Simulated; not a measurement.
# GaP: the band gap under zero-point and thermal motion, part 3 of 5

Wanted: the zero-point renormalisation and temperature dependence of the gap of GaP.

DFT LDA, scalar-relativistic, plane waves, PAW.

So far, gap on the ground-state mesh (eV): step 2 (run at the given cell) 1.49; step 3 (curvature at the band edges) 1.49; step 6 (frozen phonon, amplitude 0.21931 amu½ Å) 1.29.

## 9. Phonons, k-mesh 8×8×8, q mesh 2×2×2

This step: DFT LDA, scalar-relativistic, plane waves, PAW.

Contents of input.yaml:

```yaml
crystal:
  lattice:
    - [0.0, 2.72525, 2.72525]
    - [2.72525, 0.0, 2.72525]
    - [2.72525, 2.72525, 0.0]
  atoms:
    - { symbol: Ga, position: [0.0, 0.0, 0.0] }
    - { symbol: P, position: [0.75, 0.75, 0.75] }
kpoints:
  mp_grid: { grid: [8, 8, 8] }
hamiltonian:
  xc: lda
scf:
  occupations: { method: fixed }
output:
  eigenvalues: true
phonons:
  method: dfpt
  qmesh: [2, 2, 2]
  temperatures: { t_max: 1000, t_step: 50 }
  qpath:
    path:
      - [[0.0, 0.0, 0.0], [-0.5, -0.5, 0.0], [-0.375, -0.375, 0.25]]
      - [[-0.375, 0.0, 0.375], [0.0, 0.0, 0.0], [0.0, 0.0, 0.5], [-0.5, -0.25, 0.25], [-0.5, -0.5, 0.0]]
    npoints: 10
```

On the command line:

```sh
$ dft run input.yaml --threads 4 --pin off --max-ram 16384MiB --backend cpu --events-out ev --progress --plain --runs-dir out
```

Numbers of over 12 decimals in the logs are rounded to 6 here.

Log:

```text
Warning: phonons: the dynamical matrix that this run interpolates holds no multipole term above the dipole-dipole one, and a site of this crystal is no centre of inversion, so its interpolated transverse optical and acoustic branches and sound speeds can stay off near Gamma, and the density of states and the thermodynamics with them. What a run solves at a wave vector of phonons.qpoints, Gamma apart, where the deck admits one, is free of this, and under fd what a larger phonons.supercell samples
[...]
Crystal: 2 atoms, lattice volume = 40.481 Å³
Basis set: ecut = 420 eV, 749 PW (Γ), exchange–correlation on 54×54×54 points (8 copies of the dense FFT grid, shifted against one another)
Bands: 13, of which v1, the nominal top of the filled ones, is band 9 counted from 1 (8 counted from 0)
Symmetry: 24 space group operations
k-points: 29 of 512 (time reversal used)
[...]
SCF iter   1: F=—  HF=-4433.760286 eV  |F-HF|=—  |Δ(HF+E_count)|=         —  Δρ=6.34e-3  dr2=1.69e-2  ethr=1.77e-3  ⟨swp⟩=5.0  Hψ=1995  notcnv=0  defer=49
[...]
SCF iter   8: F=-4433.754007 eV  HF=-4433.754007 eV  |F-HF|=1.82e-12  |Δ(HF+E_count)|=  5.64e-11  Δρ=1.32e-7  dr2=3.76e-12  ethr=1.00e-12  ⟨swp⟩=10.5  Hψ=2618  notcnv=0
SCF 1 converged in 8 iterations: F = -4433.754007 eV  dr2 = 3.76e-12
[...]
k-points: 95 of 512 (irreducible under 4 space group operations, time reversal used)
[...]
SCF iter   3: F=-4433.754007 eV  HF=-4433.754007 eV  |F-HF|=7.09e-11  |Δ(HF+E_count)|=  1.56e-10  Δρ=3.74e-7  dr2=6.31e-11  ethr=1.00e-12  ⟨swp⟩=5.9  Hψ=6685  notcnv=0
SCF 2 converged in 3 iterations: F = -4433.754007 eV  dr2 = 6.31e-11
[...]
Bands: 10, of which v1, the nominal top of the filled ones, is band 9 counted from 1 (8 counted from 0)
k-points: 110
[...]
Eigensolver: Dense (110 Hₖ)
SCF iter   1: F=—  HF=-4433.755923 eV  |F-HF|=—  |Δ(HF+E_count)|=         —  Δρ=1.62e-4  dr2=8.50e-6  ethr=1.00e-1
[...]
SCF iter   4: F=-4433.755920 eV  HF=-4433.755920 eV  |F-HF|=4.55e-9  |Δ(HF+E_count)|=   1.10e-8  Δρ=3.02e-6  dr2=2.54e-9  ethr=4.54e-10
SCF 1 converged in 4 iterations: F = -4433.755920 eV  dr2 = 2.54e-9
[...]
DFPT response loops at q = (0, 0, -0.5) (fractional): preconditioner auto → Resta (q_TF=auto, 2.384 Å⁻¹)  ε∞=6.3 (no band partly filled); β = 1.00, the filter's whole step (`scf.mixing.beta` (0.50) is not read by the response loops at its default; to damp them type it under 1.00, their step now; it binds the ground state too); Broyden in place of MSR1
[...]
SCF converged after 8 iterations
Free energy (F): -4433.754007 eV
[...]
Internal energy: -4433.754007 eV  (E = F + TS)
E sigma→0 (E₀):  -4433.754007 eV
Fermi energy:    6.841114 eV
[...]
--- Band table (eV; the first three rows and the last of 29) ---
  k-point 0: bands = [... 5 lower, -5.6784, 6.8411, 6.8411, 6.8411, 8.4498, 10.6273, 10.6273, 10.6273]
  k-point 1: bands = [... 5 lower, -5.4762, 5.1631, 6.6069, 6.6069, 9.1204, 10.9795, 10.9795, 11.1779]
  k-point 2: bands = [... 5 lower, -4.9014, 2.9037, 6.1692, 6.1692, 8.8286, 11.4878, 11.4878, 13.0179]
  k-point 28: bands = [... 5 lower, -2.5836, 0.1961, 3.2200, 3.3672, 11.4297, 11.6027, 12.7992, 12.8415]
--- Phonons (Γ-DFPT): 2 representative perturbations + reference (Σ response iterations 7) ---
  ASR residual: 1.001e-4 → 0.000e0 eV/Å²; symmetrization residual: 4.003e-6 eV/Å²
  ASR residual per site (eV/Å²): 2.01e-5 1.00e-4
  Γ frequencies (cm⁻¹): 0.00 0.00 0.00 350.50 350.50 350.50
  Unit cell's response to a homogeneous field: 3 representative field directions (Σ response iterations 15)
  ε∞ (high-frequency dielectric tensor):
       10.917357     0.000000    -0.000000
        0.000000    10.917357     0.000000
       -0.000000     0.000000    10.917357
  ε⁰ (static dielectric tensor): not given — the deck does not say what the cell's rigid motions are, and on a molecule in a box or a wire the rigid rotations would enter the sum over the modes at Γ. For a crystal or a slab, whose only rigid motions are the translations, set phonons.rigid_motions: translations.
  Born effective charges Z* (e; rows j = field, columns β = displacement):
    site 0:
         2.10154    0.00000   -0.00000
         0.00000    2.10154    0.00000
        -0.00000    0.00000    2.10154
    site 1:
        -2.10154   -0.00000    0.00000
        -0.00000   -2.10154   -0.00000
         0.00000   -0.00000   -2.10154
  Z* charge neutrality: 1.234e-4 e pre-enforcement
  solved inside a basis spanned on the 8×8×8 k-mesh, on 10×10×10 k-points transformed towards the longest dipole: ε∞ is read to err by 3.0e-2, Z* by 1.4e-2 e; Z* is corrected for what the basis lacks
  optical modes at Γ without the LO–TO term, one row a degenerate level:
      ω (cm⁻¹)  modes    IR ((D/Å)²/amu)
        350.50      3            14.2529
  optical modes at Γ + LO–TO along q̂ = [1.0000, 0.0000, 0.0000]:
      ω (cm⁻¹)  modes    IR ((D/Å)²/amu)
        350.50      2             9.5019
        381.81      1             4.7510
  optical modes at Γ + LO–TO along q̂ = [0.0000, 1.0000, 0.0000]:
      ω (cm⁻¹)  modes    IR ((D/Å)²/amu)
        350.50      2             9.5019
        381.81      1             4.7510
  optical modes at Γ + LO–TO along q̂ = [0.0000, 0.0000, 1.0000]:
      ω (cm⁻¹)  modes    IR ((D/Å)²/amu)
        350.50      2             9.5019
        381.81      1             4.7510
--- Phonons (arbitrary-q DFPT): 3 irreducible q on the 2×2×2 mesh ---
  q = [0.0000, 0.0000, 0.0000] (star 1, of the zone-centre solve; hermiticity 8.26e-7, symmetrization 2.19e-13): -0.00 0.00 0.00 350.50 350.50 350.50
  q = [0.0000, 0.0000, -0.5000] (star 4, 2 solved perturbations on 150 of 512 k-point pairs; hermiticity 2.09e-7, symmetrization 3.17e-13): 81.74 81.74 226.51 346.60 346.60 355.19
  q = [0.0000, -0.5000, -0.5000] (star 3, 4 solved perturbations in 308 linear systems a pass and spin channel, the states on 95 of 512 k-point pairs; hermiticity 8.74e-8, symmetrization 9.63e-14): 104.62 104.62 243.15 344.59 344.59 352.69
  sum rule: each row above includes the acoustic sum rule's correction from the zone centre's row sums; it moved no ω² by more than (0.94 cm⁻¹)²
  mesh force constants: q→R imaginary residual 4.18e-17; ASR residual 1.001e-4 → 0.000e0 eV/Å²; symmetrization residual 7.105e-15 eV/Å²
  interpolated dispersion: 63 rows × 6 modes
  density of states and harmonic sums: on the 20×20×20 q-mesh, interpolated from the force constants of a 2×2×2 supercell (with the dipole–dipole term)
  largest difference from the sums on the solved wave vectors: F 6.09e-2 eV, S 9.33e-5 and C_V 3.22e-5 eV/K
  zero-point energy: 0.089860 eV/cell   skipped modes (ω ≤ 0): 3   left out of the sums: 6.25e-5 of the cell's modes: C_V's classical limit lies that fraction below 3 k_B per atom; for a crystal, a wire or a layer, F and S can be off by more, and a phonons.interpolated_qmesh denser along its periods is the remedy for the sampling
```

The job ended after 18 s (4 threads of Arm Neoverse V2, shared host; peak memory 0.59 GiB).

Numbers from this step:

- free energy: -4433.7540 eV
- energy per atom: -2216.8770 eV
- CBM k: 0, 0.375, 0.375
- ε static absent: rigid_motions_undeclared
- lowest on path: 0 cm⁻¹
- zero point energy: 0.08986 eV/cell
- unstable on mesh: no
- share imaginary: 0
- highest frequency: 381.4 cm⁻¹
- mean frequency: 241.6 cm⁻¹
- phonon gap: 241.7, 333 cm⁻¹, widest gap in the spectrum
- Debye temperature moment2: 498 K, from the second moment of the spectrum
- log mean frequency: 206.2 cm⁻¹
- gap on the ground-state mesh: 1.491 eV
- direct gap on the ground-state mesh: 1.609 eV

LO-TO term included. Phonon branches along the path, in cm⁻¹:

```
    point  branch 1  branch 2  branch 3  branch 4  branch 5  branch 6
        Γ         0         0         0       350       350       382
  halfway        75        75       161       348       348       373
        X       105       105       243       345       345       353
  halfway       103       122       237       341       345       355
        U       100       152       221       336       345       359
jump to K       100       152       221       336       345       359
  halfway        65       104       161       348       350       367
        Γ         0         0         0       350       350       382
  halfway        58        58       151       349       349       373
        L        82        82       226       347       347       355
  halfway        95       136       215       339       346       358
        W       122       152       213       333       348       358
  halfway       113       126       231       338       346       356
        X       105       105       243       345       345       353
```

The phonon branches as a text plot (rows in cm⁻¹):

```
    374 |********               **************
    358 |**      ***************     *****    *******************
    342 |  **************************     ***********************
    326 |                                                ***
    310 |
    294 |
    278 |
    262 |
    247 |           ***                                        **
    231 |         **   ***                      ****         **
    215 |        *        **                   *    *********
    199 |                   ***               *
    183 |       *              *             *
    167 |      *           *    *
    151 |                ** ***             *          *****
    135 |    **         *        *                    *     **
    119 |              *       *           *         *   ******
    103 |   *     **********    * **                *  **     ***
     87 |       **          ***  *        *     *******
     72 |  *   *               **   *    *   ***
     56 |   ***                  ***       **
     40 | **                      ****  * *
     24 | *                         **   *
      8 |*                           ****
         Γ           X  U|K            Γ         L        W     X
```

Tetrahedra on 20 20 20, mean over bins of 5 cm⁻¹. Phonon density of states against wavenumber; read off at these points:

```
wavenumber (cm⁻¹)  phonon density of states (1/cm⁻¹/cell)
                2                                  1.0e-5
               12                                  2.1e-4
               22                                  8.2e-4
               32                                 0.00188
               42                                 0.00345
               52                                 0.00573
               62                                  0.0092
               72                                  0.0149
               82                                  0.0301
               92                                  0.0333
              102                                  0.0347
              108                                  0.0263
              118                                  0.0167
              128                                  0.0138
              138                                  0.0143
              148                                  0.0156
              158                                 0.00971
              168                                  0.0038
              178                                   0.005
              188                                 0.00686
              198                                  0.0105
              208                                  0.0214
              212                                  0.0396
              218                                  0.0239
              228                                 0.00629
              238                                 0.00267
              248                                       0
              258                                       0
              268                                       0
              278                                       0
              292                                       0
              302                                       0
              312                                       0
              322                                       0
              332                                 0.00816
              342                                  0.0617
              348                                   0.281
              352                                 0.00633
              358                                   0.122
              362                                  0.0313
              372                                  0.0141
              382                                 0.00165
```

The highest branch reaches 382 cm⁻¹ on this path, at Γ. No branch goes imaginary on this path.

## 10. Reference at rest, 16 atoms

System of this step: GaP. Symmetry: F-43m, No. 216, cubic system. Conventional cell: a = 5.451 Å, b = 5.451 Å, c = 5.451 Å, α = 90.00°, β = 90.00°, γ = 90.00°. Ga has 4 P at 2.36 Å nearest. P has 4 Ga at 2.36 Å nearest. Farther neighbours are not listed.

Contents of input.yaml:

```yaml
crystal:
  lattice:
    - [0.0, 5.4505, 5.4505]
    - [5.4505, 0.0, 5.4505]
    - [5.4505, 5.4505, 0.0]
  atoms:
    - { symbol: Ga, position: [0.0, 0.0, 0.0] }
    - { symbol: Ga, position: [0.5, 0.0, 0.0] }
    - { symbol: Ga, position: [0.0, 0.5, 0.0] }
    - { symbol: Ga, position: [0.5, 0.5, 0.0] }
    - { symbol: Ga, position: [0.0, 0.0, 0.5] }
    - { symbol: Ga, position: [0.5, 0.0, 0.5] }
    - { symbol: Ga, position: [0.0, 0.5, 0.5] }
    - { symbol: Ga, position: [0.5, 0.5, 0.5] }
    - { symbol: P, position: [0.375, 0.375, 0.375] }
    - { symbol: P, position: [0.875, 0.375, 0.375] }
    - { symbol: P, position: [0.375, 0.875, 0.375] }
    - { symbol: P, position: [0.875, 0.875, 0.375] }
    - { symbol: P, position: [0.375, 0.375, 0.875] }
    - { symbol: P, position: [0.875, 0.375, 0.875] }
    - { symbol: P, position: [0.375, 0.875, 0.875] }
    - { symbol: P, position: [0.875, 0.875, 0.875] }
kpoints:
  mp_grid: { grid: [3, 3, 3] }
hamiltonian:
  xc: lda
scf:
  occupations: { method: gaussian, width: 0.01 }
  n_extra_bands: 8
output:
  stress: true
  eigenvalues: true
  eigenstates:
    kpoints:
      - [0.0, 0.0, 0.0]
      - [0.0, 0.853216974, 0.853216974]
      - [0.853216974, 0.0, 0.853216974]
      - [0.853216974, 0.853216974, 0.0]
```

Log:

```text
[...]
Crystal: 16 atoms, lattice volume = 323.846 Å³
Basis set: ecut = 420 eV, 6303 PW (Γ)
Bands: 80, of which v1, the nominal top of the filled ones, is band 72 counted from 1 (71 counted from 0)
Symmetry: 192 space group operations
[...]
k-points: 4 of 27 (time reversal used)
[...]
--- Band table (eV) ---
  k-point 0: bands = [... 68 lower, 5.7170, 6.8480, 6.8480, 6.8480, 8.3393, 8.3393, 8.3393, 8.3439, ... 4 higher]
  k-point 1: bands = [... 68 lower, 5.9296, 5.9296, 6.4703, 6.4703, 8.5719, 8.7537, 8.7537, 8.7537, ... 4 higher]
  k-point 2: bands = [... 68 lower, 5.6513, 5.6513, 5.8297, 5.8297, 8.4529, 9.4944, 9.6127, 9.6778, ... 4 higher]
  k-point 3: bands = [... 68 lower, 5.0133, 5.2693, 5.2693, 6.3288, 9.2084, 9.5157, 9.5157, 9.9362, ... 4 higher]
[key lines of the parts left out:]
SCF converged after 7 iterations
Free energy (F): -35469.908363 eV
Fermi energy:    7.593656 eV
P = ⅓ Tr σ = -2.7303 GPa (-27.303 kbar)
```

Elapsed: 5.8 s, on 4 threads; peak memory 0.88 GiB; 21 s of CPU time.

The run ends at a pressure of -2.73 GPa.

## 11. Displaced supercell, sign 1

All modes are displaced at once by their r.m.s. amplitudes at 0 K with random signs.

input.yaml, the sections that differ from step 10:

```yaml
crystal:
  lattice:
    - [0.0, 5.4505, 5.4505]
    - [5.4505, 0.0, 5.4505]
    - [5.4505, 5.4505, 0.0]
  atoms:
    - { symbol: Ga, position: [-0.0045037447, 0.0057272245, 0.0002152097] }
    - { symbol: Ga, position: [0.5062036986, -0.004892122, 0.0015606498] }
    - { symbol: Ga, position: [0.0012633879, 0.5052385966, 0.003277485] }
    - { symbol: Ga, position: [0.4933009711, 0.5083531645, -0.0053636534] }
    - { symbol: Ga, position: [0.0047962451, -0.0037047978, 0.4974296233] }
    - { symbol: Ga, position: [0.4898572234, 0.0038862641, 0.5062086457] }
    - { symbol: Ga, position: [-0.0001379785, 0.4985337998, 0.4895438545] }
    - { symbol: Ga, position: [0.5005116834, 0.4956743076, 0.5040876432] }
    - { symbol: P, position: [0.3720608036, 0.3766350738, 0.3783322437] }
    - { symbol: P, position: [0.8682694066, 0.3649283904, 0.3770984704] }
    - { symbol: P, position: [0.3797587341, 0.8628436936, 0.3803723183] }
    - { symbol: P, position: [0.8622505373, 0.8748362081, 0.3838141442] }
    - { symbol: P, position: [0.3900527399, 0.3596796881, 0.8778880164] }
    - { symbol: P, position: [0.8876303883, 0.3819649403, 0.8650201392] }
    - { symbol: P, position: [0.3655547458, 0.8800424303, 0.8747833137] }
    - { symbol: P, position: [0.8940258072, 0.879223473, 0.8695357184] }
# kpoints, hamiltonian, scf, output: as in step 10
```

Log:

```text
[...]
Crystal: 16 atoms, lattice volume = 323.846 Å³
Basis set: ecut = 420 eV, 6303 PW (Γ)
Bands: 80, of which v1, the nominal top of the filled ones, is band 72 counted from 1 (71 counted from 0)
Symmetry: 1 space group operations
[...]
k-points: 14 of 27 (time reversal used)
[...]
SCF iter   1: F=—  HF=-35469.604031 eV  |F-HF|=—  |Δ(HF+E_count)|=         —  Δρ=6.41e-3  dr2=1.15e-1  ethr=1.77e-3  ⟨swp⟩=8.1  Hψ=4709  notcnv=0
[...]
SCF iter   8: F=-35469.567394 eV  HF=-35469.567394 eV  |F-HF|=2.18e-8  |Δ(HF+E_count)|=   2.44e-8  Δρ=2.38e-6  dr2=1.42e-8  ethr=4.87e-11  ⟨swp⟩=4.9  Hψ=4266  notcnv=0
SCF 1 converged in 8 iterations: F = -35469.567394 eV  dr2 = 1.42e-8
[...]
SCF converged after 8 iterations
Free energy (F): -35469.567394 eV
[...]
Internal energy: -35469.567394 eV  (E = F + TS)
E sigma→0 (E₀):  -35469.567394 eV
Fermi energy:    7.572117 eV
[...]
--- Stress (GPa, compression-positive) ---
       -2.463022      -0.093816       0.610555
       -0.093816      -2.593706      -0.252131
        0.610555      -0.252131      -2.631831
  P = ⅓ Tr σ = -2.5629 GPa (-25.629 kbar)
--- Band table (eV; the first three rows and the last of 14) ---
  k-point 0: bands = [... 68 lower, 5.9048, 6.7597, 6.8491, 6.9601, 8.1842, 8.2267, 8.2788, 8.3126, ... 4 higher]
  k-point 1: bands = [... 68 lower, 5.8533, 5.9746, 6.4034, 6.5959, 8.5160, 8.6318, 8.7180, 8.7815, ... 4 higher]
  k-point 2: bands = [... 68 lower, 5.9110, 6.0150, 6.4614, 6.5782, 8.5769, 8.6740, 8.7515, 8.8313, ... 4 higher]
  k-point 13: bands = [... 68 lower, 5.1816, 5.2207, 5.3398, 6.3205, 9.1233, 9.4283, 9.5173, 9.9003, ... 4 higher]
```

It took 17 s on 4 threads; peak memory 0.92 GiB.

Numbers from this step:

```yaml
free_energy: -35469.5674 eV
pressure: -2.563 GPa
energy_per_atom: -2216.8480 eV
```

From the run's Fermi level; bands 1 to 72 are filled. Levels at the listed points:

```
    k1      k2      k3  band 70 (eV)  band 71 (eV)  band 72 (eV)  band 73 (eV)  band 74 (eV)  band 75 (eV)
     0       0       0       -0.8124        -0.723       -0.6121        0.6121        0.6546        0.7067
     0  0.8532  0.8532        -1.464       -0.9988       -0.9157        0.6732         1.025         1.087
0.8532       0  0.8532        -1.449        -1.057       -0.8978        0.6895         1.023         1.103
0.8532  0.8532       0        -1.469       -0.9845        -0.944        0.6757         1.042         1.106
```

The run ends at a pressure of -2.56 GPa.

[end of part 3 of 5]

[Launcher and loader lines and one remark on files are left out of these logs.]

[Logs are printed without paths, hosts, clocks, repeated set-up lines and the standing remarks that a program may print on its own settings, such as how far it seeks lower states.]

[Hosts, paths, dates, database ids (printed as entryN), source tags and the programs' standing remarks are cut or masked in the printed files.]
